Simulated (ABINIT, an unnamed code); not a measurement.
## How the form of the self-energy moves the gap of MgO (P6_3/mmc)

Wanted: the gap of MgO (P6_3/mmc) under several approximations, with cost.

Main program and level: ABINIT 10.8.3; LDA and many-body steps on it, plane waves.

### Step 1. Set-up

It takes space group P6_3/mmc (No. 194, hexagonal). Conventional cell: a = 3.486 Å, b = 3.486 Å, c = 4.178 Å, α = 90.00°, β = 90.00°, γ = 120.00°. Mg has 5 O at 2.01 to 2.09 Å nearest. O has 5 Mg at 2.01 to 2.09 Å nearest. Farther neighbours and most contacts between anions are not listed.

The cell and positions are those that the Materials Project relaxed with its own functionals (PBE, PBE+U or r2SCAN), kept fixed. This is not the form that MgO usually takes at ambient conditions.

### Step 2. Empty states on the mesh, 3×3×4 mesh, 95 bands

This step: ABINIT 10.8.3; DFT, LDA, plane waves, norm-conserving pseudopotentials.

The sums over transitions need many empty states on a uniform mesh; this step solves for them.

Input file run.abi:

```
acell 3*1.0 Angstrom
rprim 
  3.486377862706 0.000000000024 0.000000000000
  -1.743188931373 3.019291796283 0.000000000000
  0.000000000000 0.000000000000 4.178041220000
ntypat 2
znucl 12 8
natom 4
typat 1 1 2 2
xred 
  0.666666666667 0.333333333333 0.750000000000
  0.333333333333 0.666666666667 0.250000000000
  0.666666666667 0.333333333333 0.250000000000
  0.333333333333 0.666666666667 0.750000000000
pp_dirpath "pseudos"
pseudos "Mg.upf, O.upf"
ecut 38
ngkpt 3 3 4
nshiftk 1
shiftk 0 0 0
kptopt 1
chksymbreak 0
irdden 1
istwfk *1
nband 95
prtvol 0
optdriver 6
gwr_task "HDIAGO"
paral_kgb 0
occopt 1
indata_prefix "in"
outdata_prefix "out"
tmpdata_prefix "tmp"
```

Command:

```sh
> OMP_NUM_THREADS=1 mpirun -n 4 abinit run.abi > log
```

What it wrote:

```text
.Version 10.8.3 of ABINIT. v10.8.2 released Aug 2026.

 Symmetries : space group P6_3/m m c (#194); Bravais hP (primitive hexag.)
[... echo of the input left out ...]
== DATASET  1 ==================================================================
-   mpi_nproc: 4, omp_nthreads: 1 (-1 if OMP is not activated)

--- !DatasetInfo
iteration_state: {dtset: 1, }
dimensions: {natom: 4, nkpt: 9, mband: 95, nsppol: 1, nspinor: 1, nspden: 1, mpw: 3333, }
cutoff_energies: {ecut:  38.0, pawecutdg:  -1.0, }
[...]
Direct band gap semiconductor
 Fundamental gap:     3.366 (eV)
   VBM:     2.920 (eV) at k: [ 0.0000E+00,  0.0000E+00,  0.0000E+00]
   CBM:     6.286 (eV) at k: [ 0.0000E+00,  0.0000E+00,  0.0000E+00]
 Direct gap:         3.366 (eV) at k: [ 0.0000E+00,  0.0000E+00,  0.0000E+00]

== END DATASET(S) ==============================================================
================================================================================

 -outvars: echo values of variables after computation  --------
           etotal      0.0000000000E+00
            nband          95
             nkpt           9
          spgroup         194
 [... the other variables as echoed above ...]

 Calculation completed.
```

Run time: 80 s. Hardware: 4 MPI ranks of Arm Neoverse V1, shared host; peak memory 2.6 GiB.

This step gave:

```yaml
gap: 3.366 eV
k_of_the_valence_top: 0, 0, 0
k_of_the_conduction_bottom: 0, 0, 0
least_direct_gap: 3.366 eV
k_points_computed: 9
lowest_point_of_the_top_converged_band_above_the_valence_top: 69.3419 eV
```

On this mesh the gap is 3.366 eV.

The density comes from a self-consistent run that is not shown.

### Step 3. Screening, 3×3×4 mesh, 45 bands, screening to 114.3 eV

The RPA dielectric matrix is built and inverted for each q.

This step: RPA screening on LDA, plane waves, norm-conserving pseudopotentials.

run.abi: that of step 2 with these lines changed.

```diff
@@ -22,10 +22,11 @@
 chksymbreak 0
-irdden 1
 istwfk *1
-nband 95
-prtvol 0
-optdriver 6
-gwr_task "HDIAGO"
-paral_kgb 0
 occopt 1
+irdwfk 1
+optdriver 3
+nband 45
+ecuteps 4.2
+inclvkb 2
+awtr 1
+symchi 1
 indata_prefix "in"
```

What it wrote:

```text
.Version 10.8.3 of ABINIT. v10.8.2 released Aug 2026.

 Symmetries : space group P6_3/m m c (#194); Bravais hP (primitive hexag.)
[... echo of the input left out ...]
== DATASET  1 ==================================================================
-   mpi_nproc: 4, omp_nthreads: 1 (-1 if OMP is not activated)

--- !DatasetInfo
iteration_state: {dtset: 1, }
dimensions: {natom: 4, nkpt: 9, mband: 45, nsppol: 1, nspinor: 1, nspden: 1, mpw: 3333, }
cutoff_energies: {ecut:  38.0, pawecutdg:  -1.0, }
electrons: {nelect:   3.20000000E+01, charge:   0.00000000E+00, occopt:   1.00000000E+00, tsmear:   1.00000000E-02, }

 SCREENING: Calculation of the susceptibility and dielectric matrices

 Based on a program developped by R.W. Godby, V. Olevano, G. Onida, and L. Reining.
 Incorporated in ABINIT by V. Olevano, G.-M. Rignanese, and M. Torrent.
.Using double precision arithmetic ; gwpc =  8

[... cell and pseudopotentials left out ...]
--------------------------------------------------------------------------------

 ==== K-mesh for the wavefunctions ====
 Number of points in the irreducible wedge :     9
[... list of points left out ...]
 Together with 24 symmetry operations and time-reversal symmetry
 yields    36 points in the full Brillouin Zone.

 ==== Q-mesh for the screening function ====
 Number of points in the irreducible wedge :     9
[... list of points left out ...]
 Together with 24 symmetry operations and time-reversal symmetry
 yields    36 points in the full Brillouin Zone.

 setmesh: FFT mesh size selected  =    24x   24x   30
          total number of points  =        17280

 vcoul_init : cutoff-mode = AUXILIARY_FUNCTION
 q-points for optical limit:   1
     1)      0.000010    0.000020    0.000030

- screening: taking advantage of time-reversal symmetry
- Maximum band index for partially occupied states nbvw = 16
- Remaining bands to be divided among processors   nbcw = 29
- Number of bands treated by each node ~7

 Number of electrons calculated from density =   32.0000; Expected =   32.0000
 average of density, n =  0.107820
 r_s =    1.3034
 omega_plasma =   31.6742 [eV]

 calculating chi0 at frequencies [eV] :
  1    0.000000E+00    0.000000E+00
  2    0.000000E+00    3.167424E+01

--------------------------------------------------------------------------------
  q-point number  1        q = ( 0.000000, 0.000000, 0.000000) [r.l.u.]
--------------------------------------------------------------------------------
[... chi0 elements left out ...]
 For q-point:  0.000010 0.000020 0.000030
  dielectric constant =   2.9814
  dielectric constant without local fields =   3.1878

  Average fulfillment of the sum rule on Im[epsilon] for q-point    1 :     26.77  [%]
[... wings left out ...]
  q-point number  2        q = ( 0.333333, 0.000000, 0.000000) [r.l.u.]
--------------------------------------------------------------------------------
[... chi0 elements left out ...]
  Average fulfillment of the sum rule on Im[epsilon] for q-point    2 :     36.00  [%]

 [... 7 further q-points ...]
```

Wall time 9.5 s (4 MPI ranks); peak memory 0.58 GiB; 38 s of CPU time.

This step gave:

```yaml
eps_infinity_with_local_fields_on_this_mesh_along_the_program_s_q_direction: 2.981
the_same_without_local_fields: 3.188
plasma_frequency: 31.67 eV
plane_waves_in_the_screening_matrix: 109
```

Local fields lower ε∞ by 6 %. On a Γ-centred mesh this coarse the value itself is usually too large, while a short band sum pulls it down.

### Step 4. G0W0, Godby-Needs plasmon pole

The self-energy is evaluated for the states that the input lists, and the levels follow from it, in one-shot runs by the linearised quasiparticle equation.

This step: G0W0 on LDA, plane waves, norm-conserving pseudopotentials.

run.abi: that of step 3 with these lines changed.

```diff
@@ -25,8 +25,15 @@
 irdwfk 1
-optdriver 3
+optdriver 4
 nband 45
+gwcalctyp 0
+ecutsigx 38
+symsigma 1
+nkptgw 1
+kptgw 
+  0.0000000000 0.0000000000 0.0000000000
+bdgw 
+  14 18
 ecuteps 4.2
-inclvkb 2
-awtr 1
-symchi 1
+irdscr 1
+ppmodel 1
 indata_prefix "in"
```

What it wrote:

```text
.Version 10.8.3 of ABINIT. v10.8.2 released Aug 2026.

 Symmetries : space group P6_3/m m c (#194); Bravais hP (primitive hexag.)
[... echo of the input left out ...]
== DATASET  1 ==================================================================
-   mpi_nproc: 4, omp_nthreads: 1 (-1 if OMP is not activated)

--- !DatasetInfo
iteration_state: {dtset: 1, }
dimensions: {natom: 4, nkpt: 9, mband: 45, nsppol: 1, nspinor: 1, nspden: 1, mpw: 3333, }
cutoff_energies: {ecut:  38.0, pawecutdg:  -1.0, }
electrons: {nelect:   3.20000000E+01, charge:   0.00000000E+00, occopt:   1.00000000E+00, tsmear:   1.00000000E-02, }

 SIGMA: Calculation of the GW corrections

 Based on a program developped by R.W. Godby, V. Olevano, G. Onida, and L. Reining.
 Incorporated in ABINIT by V. Olevano, G.-M. Rignanese, and M. Torrent.
.Using double precision arithmetic ; gwpc =  8

[... cell and pseudopotentials left out ...]
--------------------------------------------------------------------------------

 ==== K-mesh for the wavefunctions ====
 Number of points in the irreducible wedge :     9
[... list of points left out ...]
 Together with 24 symmetry operations and time-reversal symmetry
 yields    36 points in the full Brillouin Zone.

 ==== Q-mesh for screening function ====
 Number of points in the irreducible wedge :     9
[... list of points left out ...]
 Together with 24 symmetry operations and time-reversal symmetry
 yields    36 points in the full Brillouin Zone.

 vcoul_init : cutoff-mode = AUXILIARY_FUNCTION
 q-points for optical limit:   1
     1)      0.000010    0.000020    0.000030
 setmesh: FFT mesh size selected  =    36x   36x   48
          total number of points  =        62208

 Number of electrons calculated from density =   32.0000; Expected =   32.0000
 average of density, n =  0.107820
 r_s =    1.3034
 omega_plasma =   31.6742 [eV]

 === KS Band Gaps ===
  >>>> For spin  1
   Minimum direct gap =   3.3664 [eV], located at k-point      :   0.0000  0.0000  0.0000
   Fundamental gap    =   3.3664 [eV], Top of valence bands at :   0.0000  0.0000  0.0000
                                       Bottom of conduction at :   0.0000  0.0000  0.0000
 SIGMA fundamental parameters:
 PLASMON POLE MODEL  1
 number of plane-waves for SigmaX                 3327
 number of plane-waves for SigmaC and W            109
 number of plane-waves for wavefunctions          3327
 number of bands                                    45
 number of independent spin polarizations            1
 number of spinorial components                      1
 number of k-points in IBZ                           9
 number of q-points in IBZ                           9
 number of symmetry operations                      24
 number of k-points in BZ                           36
 number of q-points in BZ                           36
 number of frequencies for dSigma/dE                 9
 frequency step for dSigma/dE [eV]                0.25
 number of omega for Sigma on real axis              0
 max omega for Sigma on real axis  [eV]           0.00
 zcut for avoiding poles [eV]                     0.10

 EPSILON^-1 parameters (SCR file):
 dimension of the eps^-1 matrix on file            109
 dimension of the eps^-1 matrix used               109
 number of plane-waves for wavefunctions          3327
 number of bands                                    45
 number of q-points in IBZ                           9
 number of frequencies                               2
 number of real frequencies                          1
 number of imag frequencies                          1

 matrix elements of self-energy operator (all in [eV])

 Perturbative Calculation

--- !SelfEnergy_ee
iteration_state: {dtset: 1, }
kpoint     : [   0.000,    0.000,    0.000, ]
spin       : 1
KS_gap     :    3.366
QP_gap     :    5.530
Delta_QP_KS:    2.163
data: !SigmaeeData |
     Band     E0 <VxcDFT>   SigX SigC(E0)      Z dSigC/dE  Sig(E)    E-E0       E
       14   2.123 -18.920 -24.451   4.478   0.801  -0.249 -19.763  -0.843   1.280
       15   2.123 -18.920 -24.451   4.478   0.801  -0.249 -19.763  -0.843   1.280
       16   2.920 -19.927 -25.206   4.413   0.804  -0.244 -20.623  -0.696   2.224
       17   6.286 -11.373  -6.894  -2.773   0.859  -0.164  -9.907   1.467   7.753
       18  12.186 -10.863  -5.032  -3.418   0.865  -0.156  -8.776   2.086  14.273

== END DATASET(S) ==============================================================
================================================================================

 -outvars: echo values of variables after computation  --------
           etotal      0.0000000000E+00
            nband          45
             nkpt           9
          spgroup         194
 [... the other variables as echoed above ...]

 Calculation completed.
```

Run time: 2.7 s. Hardware: 4 MPI ranks; peak memory 0.15 GiB; 11 s of CPU time.

This step gave:

| Quantity | Value |
| --- | --- |
| G0W0 gap on the points computed | 5.529 eV |
| starting gap on the mesh | 3.366 eV |
| k of the valence top | 0, 0, 0 |
| k of the conduction bottom | 0, 0, 0 |
| Z at the valence top | 0.804 |
| Z at the conduction bottom | 0.859 |
| least direct G0W0 gap on the computed points | 5.529 eV |

The gap on the mesh goes from 3.37 eV to 5.53 eV, a correction of +2.16 eV.

### Step 5. G0W0, Hybertsen-Louie plasmon pole

run.abi: that of step 4 with these lines changed.

```diff
@@ -37,3 +37,3 @@
 irdscr 1
-ppmodel 1
+ppmodel 2
 indata_prefix "in"
```

What it wrote:

```text
.Version 10.8.3 of ABINIT. v10.8.2 released Aug 2026.

 Symmetries : space group P6_3/m m c (#194); Bravais hP (primitive hexag.)
[... echo of the input left out ...]
== DATASET  1 ==================================================================
-   mpi_nproc: 4, omp_nthreads: 1 (-1 if OMP is not activated)

--- !DatasetInfo
iteration_state: {dtset: 1, }
dimensions: {natom: 4, nkpt: 9, mband: 45, nsppol: 1, nspinor: 1, nspden: 1, mpw: 3333, }
cutoff_energies: {ecut:  38.0, pawecutdg:  -1.0, }
electrons: {nelect:   3.20000000E+01, charge:   0.00000000E+00, occopt:   1.00000000E+00, tsmear:   1.00000000E-02, }

 SIGMA: Calculation of the GW corrections

 Based on a program developped by R.W. Godby, V. Olevano, G. Onida, and L. Reining.
 Incorporated in ABINIT by V. Olevano, G.-M. Rignanese, and M. Torrent.
.Using double precision arithmetic ; gwpc =  8

[... cell and pseudopotentials left out ...]
--------------------------------------------------------------------------------

 ==== K-mesh for the wavefunctions ====
 Number of points in the irreducible wedge :     9
[... list of points left out ...]
 Together with 24 symmetry operations and time-reversal symmetry
 yields    36 points in the full Brillouin Zone.

 ==== Q-mesh for screening function ====
 Number of points in the irreducible wedge :     9
[... list of points left out ...]
 Together with 24 symmetry operations and time-reversal symmetry
 yields    36 points in the full Brillouin Zone.

 vcoul_init : cutoff-mode = AUXILIARY_FUNCTION
 q-points for optical limit:   1
     1)      0.000010    0.000020    0.000030
 setmesh: FFT mesh size selected  =    36x   36x   48
          total number of points  =        62208

 Number of electrons calculated from density =   32.0000; Expected =   32.0000
[...]
number of q-points in IBZ                           9
 number of symmetry operations                      24
 number of k-points in BZ                           36
 number of q-points in BZ                           36
 number of frequencies for dSigma/dE                 9
 frequency step for dSigma/dE [eV]                0.25
 number of omega for Sigma on real axis              0
 max omega for Sigma on real axis  [eV]           0.00
 zcut for avoiding poles [eV]                     0.10

 EPSILON^-1 parameters (SCR file):
 dimension of the eps^-1 matrix on file            109
 dimension of the eps^-1 matrix used               109
 number of plane-waves for wavefunctions          3327
 number of bands                                    45
 number of q-points in IBZ                           9
 number of frequencies                               2
 number of real frequencies                          1
 number of imag frequencies                          1

 matrix elements of self-energy operator (all in [eV])

 Perturbative Calculation

--- !SelfEnergy_ee
iteration_state: {dtset: 1, }
kpoint     : [   0.000,    0.000,    0.000, ]
spin       : 1
KS_gap     :    3.366
QP_gap     :    5.907
Delta_QP_KS:    2.541
data: !SigmaeeData |
     Band     E0 <VxcDFT>   SigX SigC(E0)      Z dSigC/dE  Sig(E)    E-E0       E
       14   2.123 -18.920 -24.451   3.813   0.894  -0.119 -20.456  -1.536   0.587
       15   2.123 -18.920 -24.451   3.813   0.894  -0.119 -20.456  -1.536   0.587
       16   2.920 -19.927 -25.206   3.795   0.895  -0.117 -21.256  -1.329   1.591
       17   6.286 -11.373  -6.894  -3.151   0.912  -0.097 -10.162   1.212   7.498
       18  12.186 -10.863  -5.032  -3.833   0.913  -0.095  -9.039   1.824  14.011

== END DATASET(S) ==============================================================
================================================================================

 -outvars: echo values of variables after computation  --------
           etotal      0.0000000000E+00
            nband          45
             nkpt           9
          spgroup         194
 [... the other variables as echoed above ...]

 Calculation completed.
```

Elapsed: 2.7 s, on 4 MPI ranks; peak memory 0.15 GiB.

This step gave:

| Quantity | Value |
| --- | --- |
| G0W0 gap on the points computed | 5.907 eV |
| starting gap on the mesh | 3.366 eV |
| k of the valence top | 0, 0, 0 |
| k of the conduction bottom | 0, 0, 0 |
| Z at the valence top | 0.895 |
| Z at the conduction bottom | 0.912 |
| least direct G0W0 gap on the computed points | 5.907 eV |

Against G0W0 in ABINIT (3×3×4 mesh, 45 bands, screening to 114.3 eV, Godby-Needs plasmon pole), the gap moves by +0.378 eV.

### Step 6. G0W0, Engel-Farid plasmon pole

run.abi: that of step 5 with these lines changed.

```diff
@@ -37,3 +37,3 @@
 irdscr 1
-ppmodel 2
+ppmodel 4
 indata_prefix "in"
```

What it wrote:

```text
.Version 10.8.3 of ABINIT. v10.8.2 released Aug 2026.

 Symmetries : space group P6_3/m m c (#194); Bravais hP (primitive hexag.)
[... echo of the input left out ...]
== DATASET  1 ==================================================================
-   mpi_nproc: 4, omp_nthreads: 1 (-1 if OMP is not activated)

--- !DatasetInfo
iteration_state: {dtset: 1, }
dimensions: {natom: 4, nkpt: 9, mband: 45, nsppol: 1, nspinor: 1, nspden: 1, mpw: 3333, }
cutoff_energies: {ecut:  38.0, pawecutdg:  -1.0, }
[...]
16   2.920 -19.927 -25.206   4.420   0.831  -0.203 -20.641  -0.715   2.205
       17   6.286 -11.373  -6.894  -2.886   0.880  -0.137  -9.972   1.402   7.688
       18  12.186 -10.863  -5.032  -3.506   0.886  -0.129  -8.804   2.059  14.245

== END DATASET(S) ==============================================================
================================================================================

 -outvars: echo values of variables after computation  --------
           etotal      0.0000000000E+00
            nband          45
             nkpt           9
          spgroup         194
 [... the other variables as echoed above ...]

 Calculation completed.
```

Run time: 2.6 s. Hardware: 4 MPI ranks; peak memory 0.15 GiB; 10 s of CPU time.

This step gave:

```yaml
g0w0_gap_on_the_points_computed: 5.483 eV
starting_gap_on_the_mesh: 3.366 eV
k_of_the_valence_top: 0, 0, 0
k_of_the_conduction_bottom: 0, 0, 0
least_direct_g0w0_gap_on_the_computed_points: 5.483 eV
```

Against G0W0 in ABINIT (3×3×4 mesh, 45 bands, screening to 114.3 eV, Godby-Needs plasmon pole), the gap moves by −0.046 eV.

### Step 7. One-shot COHSEX

This step: one-shot COHSEX on LDA, plane waves, norm-conserving pseudopotentials.

run.abi: that of step 6 with these lines changed.

```diff
@@ -27,3 +27,3 @@
 nband 45
-gwcalctyp 0
+gwcalctyp 7
 ecutsigx 38
@@ -37,3 +37,2 @@
 irdscr 1
-ppmodel 4
 indata_prefix "in"
```

What it wrote:

```text
.Version 10.8.3 of ABINIT. v10.8.2 released Aug 2026.

 Symmetries : space group P6_3/m m c (#194); Bravais hP (primitive hexag.)
[... echo of the input left out ...]
== DATASET  1 ==================================================================
-   mpi_nproc: 4, omp_nthreads: 1 (-1 if OMP is not activated)

--- !DatasetInfo
iteration_state: {dtset: 1, }
dimensions: {natom: 4, nkpt: 9, mband: 45, nsppol: 1, nspinor: 1, nspden: 1, mpw: 3333, }
cutoff_energies: {ecut:  38.0, pawecutdg:  -1.0, }
[...]
16   2.920 -19.927 -25.206   2.536   1.000   0.000 -22.670  -2.743   0.177
       17   6.286 -11.373  -6.894  -3.769   1.000   0.000 -10.663   0.711   6.997
       18  12.186 -10.863  -5.032  -4.507   1.000   0.000  -9.538   1.324  13.511

== END DATASET(S) ==============================================================
================================================================================

 -outvars: echo values of variables after computation  --------
           etotal      0.0000000000E+00
            nband          45
             nkpt           9
          spgroup         194
 [... the other variables as echoed above ...]

 Calculation completed.
```

Run time: 2.3 s. Hardware: 4 MPI ranks; peak memory 0.14 GiB.

Numbers from this step:

```yaml
quasiparticle_gap_on_the_points_computed: 6.82 eV
starting_gap_on_the_mesh: 3.366 eV
k_of_the_valence_top: 0, 0, 0
k_of_the_conduction_bottom: 0, 0, 0
least_direct_quasiparticle_gap_on_the_computed_points: 6.82 eV
```

Against G0W0 in ABINIT (3×3×4 mesh, 45 bands, screening to 114.3 eV, Godby-Needs plasmon pole), the gap moves by +1.291 eV.

[end of part 1 of 2]

[Paths, hosts, dates, memory and timing lines, banners, echoed tables and standing remarks are left out of the program output.]

[Logs are printed without paths, hosts, clocks, repeated set-up lines and the standing remarks that a program may print on its own settings, such as how far it seeks lower states.]

[Runs of the session that timed out or met a known fault of the program may be left out.]

[Hosts, paths, dates, database ids (printed as entryN), source tags and the programs' standing remarks are cut or masked in the printed files.]

[G0W0 gaps are taken among the corrected bands and points alone; a level outside them can change the order at an edge.]

[Where the unnamed code stands beside ABINIT at settings called matched, ABINIT's density can come from a denser mesh and the files from another edition; pairs whose starting gaps differed by over 0.03 eV were left out, so agreement reads better than it is.]
